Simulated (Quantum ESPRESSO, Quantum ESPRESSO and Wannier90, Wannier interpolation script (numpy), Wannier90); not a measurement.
# TaAs: intrinsic spin Hall effect

Wanted: a Wannier model of TaAs with spin–orbit coupling and its spin Hall conductivity.

Method: PBE, plane waves, spinors with spin–orbit coupling; Wannier interpolation, in Quantum ESPRESSO and Wannier90.

### Step 1. The starting structure

It takes space group I4_1md (No. 109, tetragonal). Conventional cell: a = 3.444 Å, b = 3.444 Å, c = 11.736 Å, α = 90.00°, β = 90.00°, γ = 90.00°. Ta has 6 As at 2.61 to 2.62 Å nearest. Nearest to As lie 6 Ta at 2.61 to 2.62 Å. Farther neighbours are not listed.

The cell is taken from the Materials Project. The cell comes from a database of computed structures and need not be a phase that has been made.

### Step 2. SCF on spinors

Without spin–orbit coupling the spin Hall conductivity of a non-magnetic crystal vanishes, so the run uses two-component states. It also sets the energy scale for the windows of the Wannier step.

Input file scf.in:

```
&control
  calculation = 'scf', prefix = 'w', outdir = './tmp', pseudo_dir = './pseudo'
/
&system
  ibrav = 0, nat = 4, ntyp = 2
  ecutwfc = 71
  occupations = 'smearing', smearing = 'fd', degauss = 0.003675
  nbnd = 91
  noncolin = .true., lspinorb = .true.
/
&electrons
  conv_thr = 1e-09, mixing_beta = 0.4, mixing_mode = 'plain', electron_maxstep = 100
/
CELL_PARAMETERS angstrom
 -1.72181336 1.72181336 5.86794154
 1.72181336 -1.72181336 5.86794154
 1.72181336 1.72181336 -5.86794154
ATOMIC_SPECIES
 Ta 1.0 Ta.upf
 As 1.0 As.upf
ATOMIC_POSITIONS crystal
 Ta 0.49996730 0.99996730 0.50000000
 Ta 0.74996730 0.74996730 0.00000000
 As 0.08263212 0.58263212 0.50000000
 As 0.33263212 0.33263212 0.00000000
K_POINTS automatic
 9 9 9 0 0 0
```

Run with:

```console
$ OMP_NUM_THREADS=1 mpirun -n 8 pw.x -nk 8 -in scf.in > scf.out
```

Log:

```text
[excerpt: banner, timings and solver notes left out]
Program PWSCF v.7.5 starts
     bravais-lattice index     =            0
     lattice parameter (alat)  =      12.0056  a.u.
     unit-cell volume          =     469.5853 (a.u.)^3
     number of atoms/cell      =            4
     number of atomic types    =            2
     number of electrons       =        56.00
     number of Kohn-Sham states=           91
     kinetic-energy cutoff     =      71.0000  Ry
     charge density cutoff     =     284.0000  Ry
     scf convergence threshold =      1.0E-09
     mixing beta               =       0.4000
     number of iterations used =            8  plain     mixing
     Exchange-correlation= PBE
                           (   1   4   3   4   0   0   0)
     Non magnetic calculation with spin-orbit
     celldm(1)=  12.005640  celldm(2)=   0.000000  celldm(3)=   0.000000
     celldm(4)=   0.000000  celldm(5)=   0.000000  celldm(6)=   0.000000
     crystal axes: (cart. coord. in units of alat)
               a(1) = (  -0.271019   0.271019   0.923633 )
               a(2) = (   0.271019  -0.271019   0.923633 )
               a(3) = (   0.271019   0.271019  -0.923633 )
     reciprocal axes: (cart. coord. in units 2 pi/alat)
               b(1) = (  0.000000  1.844890  0.541341 )
               b(2) = (  1.844890  0.000000  0.541341 )
               b(3) = (  1.844890  1.844890  0.000000 )
     PseudoPot. # 1 for Ta read from file:
     ./pseudo/Ta.upf
     Pseudo is Norm-conserving + core correction, Zval = 13.0
     Generated using ONCVPSP code by D. R. Hamann
     PseudoPot. # 2 for As read from file:
     ./pseudo/As.upf
     Pseudo is Norm-conserving + core correction, Zval = 15.0
     Generated using ONCVPSP code by D. R. Hamann
     atomic species   valence    mass     pseudopotential
     Ta               13.00     1.00000     Ta( 1.00)
     As               15.00     1.00000     As( 1.00)
      8 Sym. Ops. (no inversion) found ( 4 have fractional translation)
   Cartesian axes
     site n.     atom                  positions (alat units)
         1        Ta     tau(   1) = (   0.2710189   0.0000000   0.9235724  )
         2        Ta     tau(   2) = (  -0.0000000   0.0000000   1.3853887  )
         3        As     tau(   3) = (   0.2710189   0.0000000   0.1526435  )
         4        As     tau(   4) = (   0.0000000  -0.0000000   0.6144598  )
     number of k points=    75  Fermi-Dirac smearing, width (Ry)=  0.0037
                       cart. coord. in units 2pi/alat
[... cut ...]
   -18.3672 -18.3672 -18.3671 -18.3671 -15.2764 -15.2764 -15.2538 -15.2538
   -15.1745 -15.1745 -15.1610 -15.1610   3.9440   3.9440   4.3452   4.3452
    12.2037  12.2037  12.9096  12.9096  14.2533  14.2533  14.2607  14.2607
    14.3490  14.3490  14.4024  14.4024  16.1690  16.1690  16.1864  16.1864
    18.3405  18.3405  18.4533  18.4533  19.4677  19.4677  19.4843  19.4843
    20.0918  20.0918  20.3881  20.3881  21.8524  21.8524  21.8665  21.8665
    23.1699  23.1699  23.3991  23.3991  24.6414  24.6414  24.9799  24.9799
    27.8041  27.8041  27.8217  27.8217  28.6240  28.6240  29.7708  29.7708
    31.8029  31.8067  31.8180
          k = 0.0000 1.6399 0.0000 (  4758 PWs)   bands (ev):
   -51.0345 -51.0345 -51.0342 -51.0342 -23.9263 -23.9258 -23.9258 -23.9239
   -19.1291 -19.1282 -19.1265 -19.1261 -19.1024 -19.1014 -19.1013 -19.1005
   -18.4044 -18.4037 -18.4019 -18.4009 -18.3912 -18.3901 -18.3886 -18.3886
   -18.3677 -18.3669 -18.3659 -18.3658 -15.2859 -15.2835 -15.2556 -15.2538
   -15.1901 -15.1865 -15.1627 -15.1608   4.2477   4.2628   4.2715   4.3011
    12.4545  12.4613  12.5535  12.5683  13.6332  13.6912  14.0073  14.1060
    14.2801  14.3230  14.8168  14.8251  15.7199  15.7227  16.4391  16.4895
    17.9250  18.0252  18.9101  19.0097  19.0792  19.1224  19.4329  19.5999
    20.0803  20.1985  20.4778  20.4791  21.1313  21.2230  22.3356  22.4436
    23.2206  23.4006  24.3075  24.3096  24.7488  24.7510  25.4370  25.4944
    27.5126  27.5194  27.7064  27.7280  29.2157  29.2232  29.7229  29.7247
    31.2840  31.2986  31.7601
     the Fermi energy is    17.1760 ev
!    total energy              =    -685.24912087 Ry
     estimated scf accuracy    <          3.4E-10 Ry
     smearing contrib. (-TS)   =      -0.00035962 Ry
     internal energy E=F+TS    =    -685.24876125 Ry
     The total energy is F=E-TS. E is the sum of the following terms:
     one-electron contribution =    -214.49553728 Ry
     hartree contribution      =     139.56421002 Ry
     xc contribution           =    -154.66210979 Ry
     ewald contribution        =    -455.65532419 Ry
     convergence has been achieved in   9 iterations
     XML data file, charge density, pseudopotentials, collected wavefunctions
     Called by init_run:
     Called by electrons:
     Called by c_bands:
     Called by *egterg:
     Called by h_psi:
                                        0.00s GPU  (     456 calls)
     General routines
     Parallel routines
=------------------------------------------------------------------------------=
   JOB DONE.
=------------------------------------------------------------------------------=
=------------------------------------------------------------------------------=
   JOB DONE.
=------------------------------------------------------------------------------=
```

Elapsed: 8.8 min, on 8 MPI ranks of Arm Neoverse V1, shared host.

This step gave:

| Property | Result |
| --- | --- |
| Fermi energy | 17.18 eV |

The run, held to time reversal, converged; its Fermi energy lies at 17.18 eV on this program's zero.

### Step 3. States along a path

A path that lies mostly off the mesh serves as the test of the interpolation.

Input file bands.in:

```
&control
  calculation = 'bands', prefix = 'w', outdir = './tmp', pseudo_dir = './pseudo', verbosity = 'low'
/
&system
  ibrav = 0, nat = 4, ntyp = 2
  ecutwfc = 71
  occupations = 'smearing', smearing = 'fd', degauss = 0.003675
  nbnd = 91
  noncolin = .true., lspinorb = .true.
/
&electrons
  conv_thr = 1e-09, mixing_beta = 0.4, mixing_mode = 'plain', electron_maxstep = 100, diago_full_acc = .true.
/
CELL_PARAMETERS angstrom
 -1.72181336 1.72181336 5.86794154
 1.72181336 -1.72181336 5.86794154
 1.72181336 1.72181336 -5.86794154
ATOMIC_SPECIES
 Ta 1.0 Ta.upf
 As 1.0 As.upf
ATOMIC_POSITIONS crystal
 Ta 0.49996730 0.99996730 0.50000000
 Ta 0.74996730 0.74996730 0.00000000
 As 0.08263212 0.58263212 0.50000000
 As 0.33263212 0.33263212 0.00000000
K_POINTS crystal_b
6
 0.00000000 0.00000000 0.00000000 10
 0.00000000 -0.00000000 0.50000000 10
 0.25000000 0.25000000 0.25000000 10
 0.00000000 0.50000000 -0.00000000 10
 0.00000000 0.00000000 0.00000000 10
 0.50000000 0.50000000 -0.50000000 10
```

Run with:

```console
$ OMP_NUM_THREADS=1 mpirun -n 8 pw.x -nk 8 -in bands.in > bands.out
```

Log:

```text
[excerpt: banner, timings and solver notes left out]
[banner, memory and clock lines left out]
     bravais-lattice index     =            0
     lattice parameter (alat)  =      12.0056  a.u.
     unit-cell volume          =     469.5853 (a.u.)^3
     number of atoms/cell      =            4
     number of atomic types    =            2
     number of electrons       =        56.00
     number of Kohn-Sham states=           91
     kinetic-energy cutoff     =      71.0000  Ry
     charge density cutoff     =     284.0000  Ry
     Exchange-correlation= PBE
[...]
12.5694  12.5694  12.5694  12.5694  14.2483  14.2483  14.2483  14.2483
    14.3551  14.3551  14.3551  14.3551  16.1961  16.1961  16.1961  16.1961
    18.3957  18.3957  18.3957  18.3957  19.4566  19.4566  19.4566  19.4566
    20.2595  20.2595  20.2595  20.2595  21.8766  21.8766  21.8766  21.8766
    23.3277  23.3277  23.3277  23.3277  24.7267  24.7267  24.7267  24.7267
    27.7784  27.7784  27.7784  27.7784  29.2120  29.2120  29.2120  29.2120
    31.9987  31.9987  31.9987
     XML data file, pseudopotentials, collected wavefunctions
                                        0.00s GPU  (     396 calls)
                                        0.00s GPU  (     396 calls)
```

Run time: 5.4 min. Hardware: 8 MPI ranks.

### Step 4. States on the Wannier mesh

This interface needs every point of a uniform mesh, without symmetry, and many empty states for the outer window.

Input file nscf.in:

```
&control
  calculation = 'nscf', prefix = 'w', outdir = './tmp', pseudo_dir = './pseudo', verbosity = 'low'
/
&system
  ibrav = 0, nat = 4, ntyp = 2
  ecutwfc = 71
  occupations = 'smearing', smearing = 'fd', degauss = 0.003675
  nbnd = 142
  noncolin = .true., lspinorb = .true.
  nosym = .true., noinv = .true.
/
&electrons
  conv_thr = 1e-09, mixing_beta = 0.4, mixing_mode = 'plain', electron_maxstep = 100, diago_full_acc = .true.
/
CELL_PARAMETERS angstrom
 -1.72181336 1.72181336 5.86794154
 1.72181336 -1.72181336 5.86794154
 1.72181336 1.72181336 -5.86794154
ATOMIC_SPECIES
 Ta 1.0 Ta.upf
 As 1.0 As.upf
ATOMIC_POSITIONS crystal
 Ta 0.49996730 0.99996730 0.50000000
 Ta 0.74996730 0.74996730 0.00000000
 As 0.08263212 0.58263212 0.50000000
 As 0.33263212 0.33263212 0.00000000
K_POINTS crystal
216
 0.0000000000 0.0000000000 0.0000000000 0.00462963
 0.0000000000 0.0000000000 0.1666666667 0.00462963
 0.0000000000 0.0000000000 0.3333333333 0.00462963
 ... (the rest of the uniform mesh)
```

Run with:

```console
$ OMP_NUM_THREADS=1 mpirun -n 8 pw.x -nk 8 -in nscf.in > nscf.out
```

Log:

```text
[excerpt: banner, timings and solver notes left out]
[banner, memory and clock lines left out]
     bravais-lattice index     =            0
     lattice parameter (alat)  =      12.0056  a.u.
     unit-cell volume          =     469.5853 (a.u.)^3
     number of atoms/cell      =            4
     number of atomic types    =            2
     number of electrons       =        56.00
     number of Kohn-Sham states=          142
     kinetic-energy cutoff     =      71.0000  Ry
     charge density cutoff     =     284.0000  Ry
     Exchange-correlation= PBE
[...]
2        Ta     tau(   2) = (  -0.0000000   0.0000000   1.3853887  )
         3        As     tau(   3) = (   0.2710189   0.0000000   0.1526435  )
         4        As     tau(   4) = (   0.0000000  -0.0000000   0.6144598  )
     number of k points=   216  Fermi-Dirac smearing, width (Ry)=  0.0037
     Number of k-points >= 100: set verbosity='high' to print them.
     Dense  grid:    38019 G-vectors     FFT dimensions: (  72,  72,  72)
     The potential is recalculated from file :
     ./tmp/w.save/charge-density
     Starting wfcs are   76 randomized atomic wfcs +   66 random wfcs
     Band Structure Calculation
     Band Structure Calculation
```

Wall time 37 min (8 MPI ranks).

The run was cut off at its time limit.

### Step 5. Outcome

| Quantity | Value |
| --- | --- |
| Hall conductivities | none obtained |

**Reading.** No Hall value is taken from this chain: it ended before the sums over the zone.

[Logs and program files are shortened in this print: banners, set-up blocks, solver, clock and traceback lines can be left out without a mark of their own.]

[Logs are printed without paths, hosts, clocks, repeated set-up lines and the standing remarks that a program may print on its own settings, such as how far it seeks lower states.]

[Hosts, paths, dates, database ids (printed as entryN), source tags and the programs' standing remarks are cut or masked in the printed files.]

[Where a cell is said to come from a database of computed structures, the database is the Materials Project.]

[Lattice constants of own cells that a recipe calls measured were typed without a cited source.]
